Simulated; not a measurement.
# Mg_i (void) in Si3N4 (P6_3/m), charge 0, part 2 of 2

Wanted: the geometry of Mg_i (void) at charge 0 in Si3N4 (P6_3/m), and the states that it brings. We take a cell of 126 host atoms with 1 Mg put in.

Plane-wave PAW DFT, PBEsol; relaxation and single points of a defect supercell.

So far: The starting structure; Relaxing the atoms, PBEsol.

## Step 2: Relaxing the atoms, PBEsol (continued)

Level of this step: plane-wave PAW DFT, PBEsol; relaxation of all atoms of a defect supercell; PAW set soft_1.

The steps of the relaxation:

| step | energy less that of the first step (eV) | largest force component (eV/Å) |
| --- | --- | --- |
| 1 | 0.0000 | 2.9067 |
| 2 | -3.0976 | 1.8055 |
| 3 | -4.9750 | 0.2034 |
| 4 | -5.0208 | 0.0700 |
| 5 | -5.0249 | 0.0176 |

The atoms that moved most (Å, from the sites as typed, ahead of the random displacement, the mean shift of all atoms taken out):

| atom | dx | dy | dz | length |
| --- | --- | --- | --- | --- |
| Si57 | -0.038 | -0.045 | -0.019 | 0.061 |
| Si43 | 0.056 | -0.009 | -0.020 | 0.060 |
| Si88 | 0.034 | 0.041 | 0.020 | 0.057 |
| Si52 | -0.019 | 0.050 | -0.020 | 0.057 |
| Si102 | -0.052 | 0.008 | 0.021 | 0.057 |
| Si93 | 0.018 | -0.047 | 0.021 | 0.054 |
| N70 | 0.054 | 0.002 | -0.007 | 0.054 |
| N79 | -0.028 | 0.044 | -0.008 | 0.053 |

The largest force component ends at 0.0176 eV/Å, within the tolerance of 0.02 eV/Å. The energy fell by 5.02 eV, counted from the randomly displaced start.

Neighbours of Mg127 at the end:

| atom | distance (Å) |
| --- | --- |
| N69 | 2.527 |
| N84 | 2.529 |
| N76 | 2.533 |
| N121 | 2.542 |
| N117 | 2.543 |
| N112 | 2.545 |
| Si52 | 2.840 |
| Si43 | 2.842 |
| Si57 | 2.843 |
| Si93 | 2.845 |
| Si102 | 2.849 |
| Si88 | 2.850 |

## Step 3: Single point on the relaxed structure

Defect states can disperse in a cell of this size, so the energy is taken again at a 2×2×2 shifted mesh, on the relaxed structure. This run also reports how far each state near the gap is spread, and the spin density at the nuclei.

The sampling is now a 2×2×2 shifted mesh.

The input, q0_M2.point/input.yaml:

```yaml
crystal:
  checkpoint: "../q0_M2.relax.run"
  host: checkpoint
basis:
  ecutwfc: 420
  xc_grid: 2
hamiltonian:
  xc: pbesol
  pseudopotentials: { kind: paw, paw: { folder: soft_1 }, xc_functional: pbe }
kpoints:
  mp_grid: { grid: [2, 2, 2], shift: [0.5, 0.5, 0.5] }
magnetization:
  spin_polarized: true
  initial_magnetization: 2
  spin_locking: { lock_magnetization: hard }
scf:
  occupations: { method: fermi_dirac, width: 0.01 }
  max_iter: 80
output:
  forces: true
  eigenvalues: true
  charged_corrections:
    epsilon: [4.29, 4.29, 4.37]
    static_epsilon: [8.29, 8.29, 8.25]
    defect_position: [0.0, 1.0, 0.666667]
  eigenstates: { localisation: true }
  populations: true
  efg: {}
  band_densities: [{ bands: [v1, v1] }, { bands: [c1, c1] }]
  write_density: true
  write_potential: true
  volumetric_format: npy
  elf: true
checkpoint:
  read: "../q0_M2.relax.run"
  write: "../q0_M2.point.run"
  compress: false
  write_wavefunctions: false
  write_every: 100000
```

Launch:

```console
> dft run input.yaml --threads 4 --pin off --max-ram 15073MiB --backend cpu --events-out ev --progress --plain --runs-dir out
```

Numbers of over 12 decimals in the logs are rounded to 6 here.

The program printed:

```text
[...]
crystal.checkpoint: the structure is that of <dir>, a `relax` run, at its step 5: its result, under pbesol at a charge of 0 e; 127 atoms read, 0 with a starting moment; crystal.structure_sha256 for this input is
[...]
Crystal: 127 atoms, lattice volume = 1318.628 Å³
Basis set: ecut = 420 eV, 25805 PW (Γ), exchange–correlation on 180×180×120 points (8 copies of the dense FFT grid, shifted against one another)
Bands: 421, of which v1, the nominal top of the filled ones, is band 293 counted from 1 (292 counted from 0)
Symmetry: 1 space group operations
[...]
k-points: 4 of 8 (time reversal used)
[...]
Stability of the state it starts from, as read at its close in the collinear treatment: not read negative (Ritz values of 1 − χ₀K, real part plus size of imaginary part, from 1.1 to 1.4, by its mixing steps under no symmetry); [...]
Starting moments: Σ|m| = 2 μB on 127 of 127 sites; this step starts from the density that it was given
[...]
iter 1 solved again at ethr=1.30e-6 eV; its pass at ethr=3.10e-3 eV (dr2=7.59e-3 eV) is discarded
[...]
SCF iter   7: F=-62871.245298 eV  HF=-62871.245298 eV  |F-HF|=3.76e-9  |Δ(HF+E_count)|=   6.57e-8  Δρ=6.03e-7 (↑6.03e-7 ↓5.99e-7)  dr2=2.40e-8  dr2_m=2.02e-10  M=2.000 μB ∫|m|=2.036 μB  ethr=1.71e-11  ⟨swp⟩=8.6  Hψ=18044  notcnv=0
SCF 1 converged in 7 iterations: F = -62871.245298 eV  dr2 = 2.40e-8
[...]
SCF converged after 7 iterations
[...]
Magnetization: 2.0000 μB (294.0000 up, 292.0000 down)
Absolute magnetization: 2.0362 μB (∫|ρ↑−ρ↓|, with the PAW one-centre terms)
[...]
Per-site moments (μB) at R_I (Å): [(0.00189603, 0.713884), (0.000634945, 0.715070), (0.00113499, 0.714914), [... 124 left out ...]
Free energy (F): -62871.245298 eV
[...]
Internal energy: -62871.245262 eV  (E = F + TS)
E sigma→0 (E₀):  -62871.245280 eV
Entropy (-TS):   -0.000035 eV (-0.000 meV/atom)
Fermi energy:    12.549350 (↑ 12.648730, ↓ 10.325958) eV
[...]
--- Forces (eV/Å), atoms counted from 1 ---
  atom   1  Si    -0.00991846     0.02621853     0.01494884
  atom   2  Si    -0.00114585     0.02773403    -0.00702654
  [... 54 atoms left out ...]
  atom  57  Si     0.05121586     0.04495212    -0.01578970
  [... 11 atoms left out ...]
  atom  69  N     -0.00514634    -0.02169932    -0.00033321
  [... 6 atoms left out ...]
  atom  76  N     -0.00564814     0.02190879     0.00670351
  [... 7 atoms left out ...]
  atom  84  N     -0.02070686     0.00936569     0.00546072
  [... 8 atoms left out ...]
  atom  93  Si    -0.01972462     0.04716764     0.01260248
  [... 8 atoms left out ...]
  atom 102  Si     0.05129461    -0.03615721    -0.00435700
  [... 9 atoms left out ...]
  atom 112  N      0.01551424    -0.00936538    -0.00413466
  [... 4 atoms left out ...]
  atom 117  N     -0.00200637    -0.02795854    -0.00879398
  [... 3 atoms left out ...]
  atom 121  N     -0.00029154     0.03033395     0.00245453
  [... 5 atoms left out ...]
  atom 127  Mg    -0.00354660     0.00423602     0.00585992
  max |Σ_I F_I| component: 3.24e-6 eV/Å
--- PAW observables at the nuclei: V_zz in 10²¹ V/m², potentials from the cell's mean, atoms counted from 1 ---
  [... 112 lines on atoms farther from the defect left out ...]
  atom  57  Si V_zz =    +2.040374   η = 0.9716   by run symmetry: allowed
            electrostatic potential = -1359.696753 V   contact ρ = 12820.563419 e/Å³   contact ρ_s (e/Å³): all electrons +0.023220, valence +0.029247
  [... 22 lines on atoms farther from the defect left out ...]
  atom  69  N  V_zz =    -4.260462   η = 0.0453   by run symmetry: allowed
[...]
atom  76  N  V_zz =    -4.269777   η = 0.0444   by run symmetry: allowed
[...]
atom  84  N  V_zz =    -4.263509   η = 0.0434   by run symmetry: allowed
[...]
atom  93  Si V_zz =    +1.984623   η = 0.9680   by run symmetry: allowed
[...]
atom 102  Si V_zz =    +1.997999   η = 0.9781   by run symmetry: allowed
[...]
atom 112  N  V_zz =    -4.291375   η = 0.0475   by run symmetry: allowed
[...]
atom 117  N  V_zz =    -4.294097   η = 0.0481   by run symmetry: allowed
[...]
atom 121  N  V_zz =    -4.289560   η = 0.0511   by run symmetry: allowed
[...]
atom 127  Mg V_zz =    -2.656090   η = 0.0061   by run symmetry: allowed
[...]
--- Band table (eV; the first three rows and the last of 8) ---
[...]
[... further k-points left out ...]
--- Löwdin populations: 127 sites ---
  site symbol       q [e]    m [muB]
     0     Si      2.6482     0.0107
     1     Si      2.6459     0.0037
  [... 54 atoms left out ...]
    56     Si      2.7232     0.0386
  [... 11 atoms left out ...]
    68      N      5.9149     0.0312
  [... 6 atoms left out ...]
    75      N      5.9145     0.0313
  [... 7 atoms left out ...]
    83      N      5.9148     0.0308
  [... 8 atoms left out ...]
    92     Si      2.7268     0.0435
  [... 8 atoms left out ...]
   101     Si      2.7249     0.0420
  [... 9 atoms left out ...]
   111      N      5.9136     0.0303
  [... 4 atoms left out ...]
   116      N      5.9139     0.0304
  [... 3 atoms left out ...]
   120      N      5.9138     0.0303
  [... 5 atoms left out ...]
   126     Mg      8.8595     0.6040
  spilling = 0.014639 (of n_electrons = 586.000000)
--- Band densities, each state counted as filled ---
  window                                       electrons  max residual (eV)  cut levels
  bands: [v1, v1]                    1.000000 + 1.000000             2.7e-4           0
  bands: [c1, c1]                    1.000000 + 1.000000             1.7e-4           0
```

Run time: 10 min. Hardware: 4 threads of Arm Neoverse V1, shared host; peak memory 10 GiB; 37 min of CPU time.

In the SCF lines HF is the Harris–Foulkes energy and dr2 the Hartree energy of the density residual, in eV; the loop may stop once dr2 is under the threshold and the program's other checks hold. Hψ counts applications of the Hamiltonian.

Under PBEsol at a 2×2×2 shifted mesh the largest force component on this structure is 0.05 eV/Å.

States next to the filling edge at the first k-point, on the run's own zero (eigenstates.tsv). The participation number counts the atoms that a state is spread over, of 127; bands count from 0.

| spin | band | energy (eV) | occupation | participation | largest share on | share |
| --- | --- | --- | --- | --- | --- | --- |
| down | 286 | 7.731 | 1.00 | 60.2 | N71 | 0.03 |
| down | 287 | 7.750 | 1.00 | 57.5 | N31 | 0.03 |
| down | 288 | 7.892 | 1.00 | 30.3 | N66 | 0.07 |
| down | 289 | 7.896 | 1.00 | 30.1 | N19 | 0.06 |
| down | 290 | 7.960 | 1.00 | 76.6 | N23 | 0.02 |
| down | 291 | 8.019 | 1.00 | 59.0 | N61 | 0.03 |
| down | 292 | 12.546 | 0.00 | 9.3 | Mg127 | 0.31 |
| down | 293 | 12.781 | 0.00 | 98.2 | Si57 | 0.02 |
| down | 294 | 12.812 | 0.00 | 101.2 | Si93 | 0.02 |
| down | 295 | 12.836 | 0.00 | 106.0 | Mg127 | 0.02 |
| down | 296 | 13.053 | 0.00 | 68.5 | Si93 | 0.02 |
| up | 288 | 7.888 | 1.00 | 29.8 | N66 | 0.07 |
| up | 289 | 7.891 | 1.00 | 29.5 | N19 | 0.06 |
| up | 290 | 7.949 | 1.00 | 75.0 | N23 | 0.02 |
| up | 291 | 8.013 | 1.00 | 58.3 | N61 | 0.03 |
| up | 292 | 11.685 | 1.00 | 5.8 | Mg127 | 0.39 |
| up | 293 | 12.528 | 1.00 | 18.1 | Mg127 | 0.21 |
| up | 294 | 12.751 | 0.00 | 94.7 | Si102 | 0.02 |
| up | 295 | 12.788 | 0.00 | 99.5 | Si93 | 0.02 |
| up | 296 | 12.940 | 0.00 | 109.1 | Mg127 | 0.04 |
| up | 297 | 13.036 | 0.00 | 72.4 | Si52 | 0.03 |
| up | 298 | 13.053 | 0.00 | 98.8 | Si102 | 0.03 |

Under PBEsol at the first k-point of a 2×2×2 shifted mesh, the highest filled state is spin up, spread over 18 of 127 atoms, and the lowest empty one, 0.02 eV above it, is spin down, spread over 9 of 127 atoms.

Valence electrons by atom (Löwdin), nearest atoms first, with the excess over far atoms of the same element, which can also hold differences between inequivalent host sites (the log counts sites from 0):

| atom | distance from the centre (Å) | electrons | excess |
| --- | --- | --- | --- |
| Mg127 | 0.02 | 8.860 | - |
| N84 | 2.53 | 5.915 | 0.011 |
| N121 | 2.53 | 5.914 | 0.010 |
| N69 | 2.54 | 5.915 | 0.011 |
| N117 | 2.54 | 5.914 | 0.010 |
| N76 | 2.54 | 5.914 | 0.011 |
| N112 | 2.54 | 5.914 | 0.010 |
| Si102 | 2.84 | 2.725 | 0.079 |

The largest moments in the atoms' spheres: Mg127 0.28, N76 0.03, N69 0.03, N84 0.03, N117 0.03, N112 0.03 μB.

Contact couplings A = (2/3) μ0 ge μB gN μN ρs / (2S h), for each element's most abundant magnetic isotope:

| atom | isotope | distance from the centre (Å) | contact spin density (e/Å³) | A (MHz) |
| --- | --- | --- | --- | --- |
| Mg127 | 25Mg | 0.02 | 9.86 | -200.0 |
| Si16 | 29Si | 6.45 | 0.112 | -7.4 |
| Si5 | 29Si | 6.44 | 0.112 | -7.4 |
| Si7 | 29Si | 6.44 | 0.109 | -7.2 |
| Si3 | 29Si | 6.44 | 0.107 | -7.0 |
| Si14 | 29Si | 6.45 | 0.106 | -7.0 |
| Si51 | 29Si | 3.46 | 0.105 | -6.9 |
| Si94 | 29Si | 3.46 | 0.104 | -6.9 |
| Si12 | 29Si | 6.45 | 0.104 | -6.8 |
| Si99 | 29Si | 3.46 | 0.103 | -6.8 |

Spin density in the ac plane at fractional y = 0.000, through the centre, with atoms of Si and N and Mg within 0.45 Å of it.

Ten even steps from '0' (-0.001 e/Å³) to '9' (0.092 e/Å³), each cell a mean:
```
1100000000000000000000000000000000011
2210000000000000000000000000000000112
4321000000000000000000000000000000234
7642100000000000000000000000000001356
9863200000000000000000000000000001479
8874210000000000000000000000000001478
2443210000000000000000000000000001343
4332100000000000000000000000000001224
1332000000000000000000000000000002333
5653000000000000000000000000000012565
9963000000000000000000000000000013579
9752100000000000000000000000000002468
6532000000000000000000000000000001245
3321000000000000000000000000000000123
1110000000000000000000000000000000011
1000000000000000000000000000000000001
0000000000000000000000000000000000000
0000000000000000000000000000000000000
0000000000000000000000000000000000000
0000000000000000000000000000000000000
0000000000000000000000000000000000000
0000000000000000000000000000000000000
0000000000000000000000000000000000000
0000000000000000000000000000000000000
```
Columns run along a (13.2 Å), rows up along c (8.7 Å). Atoms in or near the plane, at fractional coordinates: Si at (0.21, 0.08), Si at (0.79, 0.25), N at (0.67, 0.25), N at (0.33, 0.08), Si at (0.21, 0.42), Si at (0.78, 0.58), N at (0.66, 0.58), N at (0.33, 0.42), Si at (0.22, 0.75), Si at (0.79, 0.92), N at (0.67, 0.92), N at (0.34, 0.75), Mg at (0.00, 0.66).

Electrostatic potential energy in the ac plane at fractional y = 0.000, through the centre, with atoms of Si and N and Mg within 0.45 Å of it. With pseudopotentials it is smooth inside the atoms' cores, unlike the true potential.

Ten even steps from '0' (-37 eV) to '9' (14 eV), each cell a mean:
```
9999998778999999999999862266312489999
9999998889999999999999830035243279999
9999998888999999999999840046232379999
9999987557888899999999986687533689999
9999973224742379999999999998877899999
6789862432510058999999999999888999987
0278862223620168999999999999888899851
0058885336876689999999998898656888730
0168988778999999999999852366322588840
2589998889999999999999820044242378873
8899998888999999999999840055232489988
9999987557898899999999985687423689999
9999862224741379999999999998877899999
9999852432510058999999999999888999999
9999862323620269999999999999888899999
9999975336875789999999998898656799999
9999988778999999999999863366322589999
9999998889999999999999830035243279999
9999998888999999999999840045232379999
9999986557888899999999986687533689999
9999973224742379999999999998877899999
9999852432510058999999999999888999999
9999862323620168999999999999888899999
9999985336876789999999998898756799999
```
Columns run along a (13.2 Å; values clipped at the 3rd and 97th percentile), rows up along c (8.7 Å). Atoms in or near the plane, at fractional coordinates: Si at (0.21, 0.08), Si at (0.79, 0.25), N at (0.67, 0.25), N at (0.33, 0.08), Si at (0.21, 0.42), Si at (0.78, 0.58), N at (0.66, 0.58), N at (0.33, 0.42), Si at (0.22, 0.75), Si at (0.79, 0.92), N at (0.67, 0.92), N at (0.34, 0.75), Mg at (0.00, 0.66).

Valence density in the ac plane at fractional y = 0.000, through the centre, with atoms of Si and N and Mg within 0.45 Å of it. It is the smooth field of the valence electrons, not physical close to the nuclei.

Ten steps, logarithmic in the rise over the least value, from '0' (0 e/Å³) to '9' (24 e/Å³), each cell a mean:
```
0000011111111110000001235542111110000
0000011110000000000001245553211110000
0000011111011100000001245543211110000
0000011111123211000000134432111110000
0000111112345431000000011111111110000
1100111112455542100000000000011110001
7410111112355531000000001100111110026
9720111111234321000000122221111110148
9610111111111110000001245532111111038
5210111110000000000001255543111111014
1000111110011100000001245543111110000
0000011111123210000000134432111110000
0000011112345431000000011111111110000
0000111112455542000000000000111110000
0000011112355531000000001110111110000
0000011111234321000000122221111110000
0000011111111110000001235532111110000
0000111110000000000001245553211110000
0000011110011100000001245543211110000
0000011111123211000000134432111110000
0000011112345431000000011111111110000
0000111112455542000000000000011110000
0000111112355531000000001110111110000
0000011111234321000000122221111110000
```
Columns run along a (13.2 Å), rows up along c (8.7 Å). Atoms in or near the plane, at fractional coordinates: Si at (0.21, 0.08), Si at (0.79, 0.25), N at (0.67, 0.25), N at (0.33, 0.08), Si at (0.21, 0.42), Si at (0.78, 0.58), N at (0.66, 0.58), N at (0.33, 0.42), Si at (0.22, 0.75), Si at (0.79, 0.92), N at (0.67, 0.92), N at (0.34, 0.75), Mg at (0.00, 0.66).

From the caveats of place-levels on the PBEsol run of this state at a 2×2×2 shifted mesh, each cut to its opening words:

- charge 0 (2 μB): its moments are held at its close (magnetization.spin_locking), by a field of 0.020 eV a Bohr magneton, and its energy and levels are of the state that this [...]

## Step 4: Results

| Item | Value |
| --- | --- |
| charge | 0 |
| total moment | 2.00 μB, locked in the input |
| energy over the lowest state of this charge, uncorrected | 0.54 eV |
| energy gained in the first finished relaxation of this state as set up | 5.02 eV, from the start as set up |
| largest displacement from the places given at the start | 0.06 Å |
| neighbours of Mg127 | N 2.53, N 2.53, N 2.53, N 2.54, N 2.54, N 2.54 Å |
| highest filled state at the first k-point | spin up, spread over 18 of 127 atoms |
| lowest empty state at the first k-point | 0.02 eV above it, spin down, spread over 9 of 127 atoms |
| largest contact hyperfine coupling | -200 MHz (25Mg, Mg127) |

In words: At charge 0 the cell relaxes by 5.02 eV from its start (a figure that depends in part on that start) in its first finished relaxation; after the last one (PBEsol) atoms stand up to 0.06 Å from the places given at the start; at the first k-point the highest filled state is spread over 18 of 127 atoms and the lowest empty one lies 0.02 eV above it. place-levels (PBEsol) holds charge 0 at 0 μB (lowest) and 2 μB (0.54 eV over the lowest), and puts (+1/0) at 3.58 eV above the valence top, with a gap of 4.19 eV. Another run of this charge, with another spin or start, lies 0.54 eV lower under PBEsol at a 2×2×2 shifted mesh, so this is not the ground state. The energy fell by 5.025 eV from the randomly displaced start; against the sites as typed, Si57 ends farthest off, by 0.06 Å, once the mean shift is taken out. Limits: the images are only 8.7 Å apart; PBEsol makes the gap too small and tends to spread out bound carriers.

[Logs are printed without paths, hosts, clocks, repeated set-up lines and the standing remarks that a program may print on its own settings, such as how far it seeks lower states.]

[Hosts, paths, dates, database ids (printed as entryN), source tags and the programs' standing remarks are cut or masked in the printed files.]

[A defect's name tells the site on which it was built; relaxed atoms can leave that site.]

[For some hosts the program warned that the k-mesh of the response run may be too coarse for force constants and the static dielectric constant; such warnings are not shown here.]
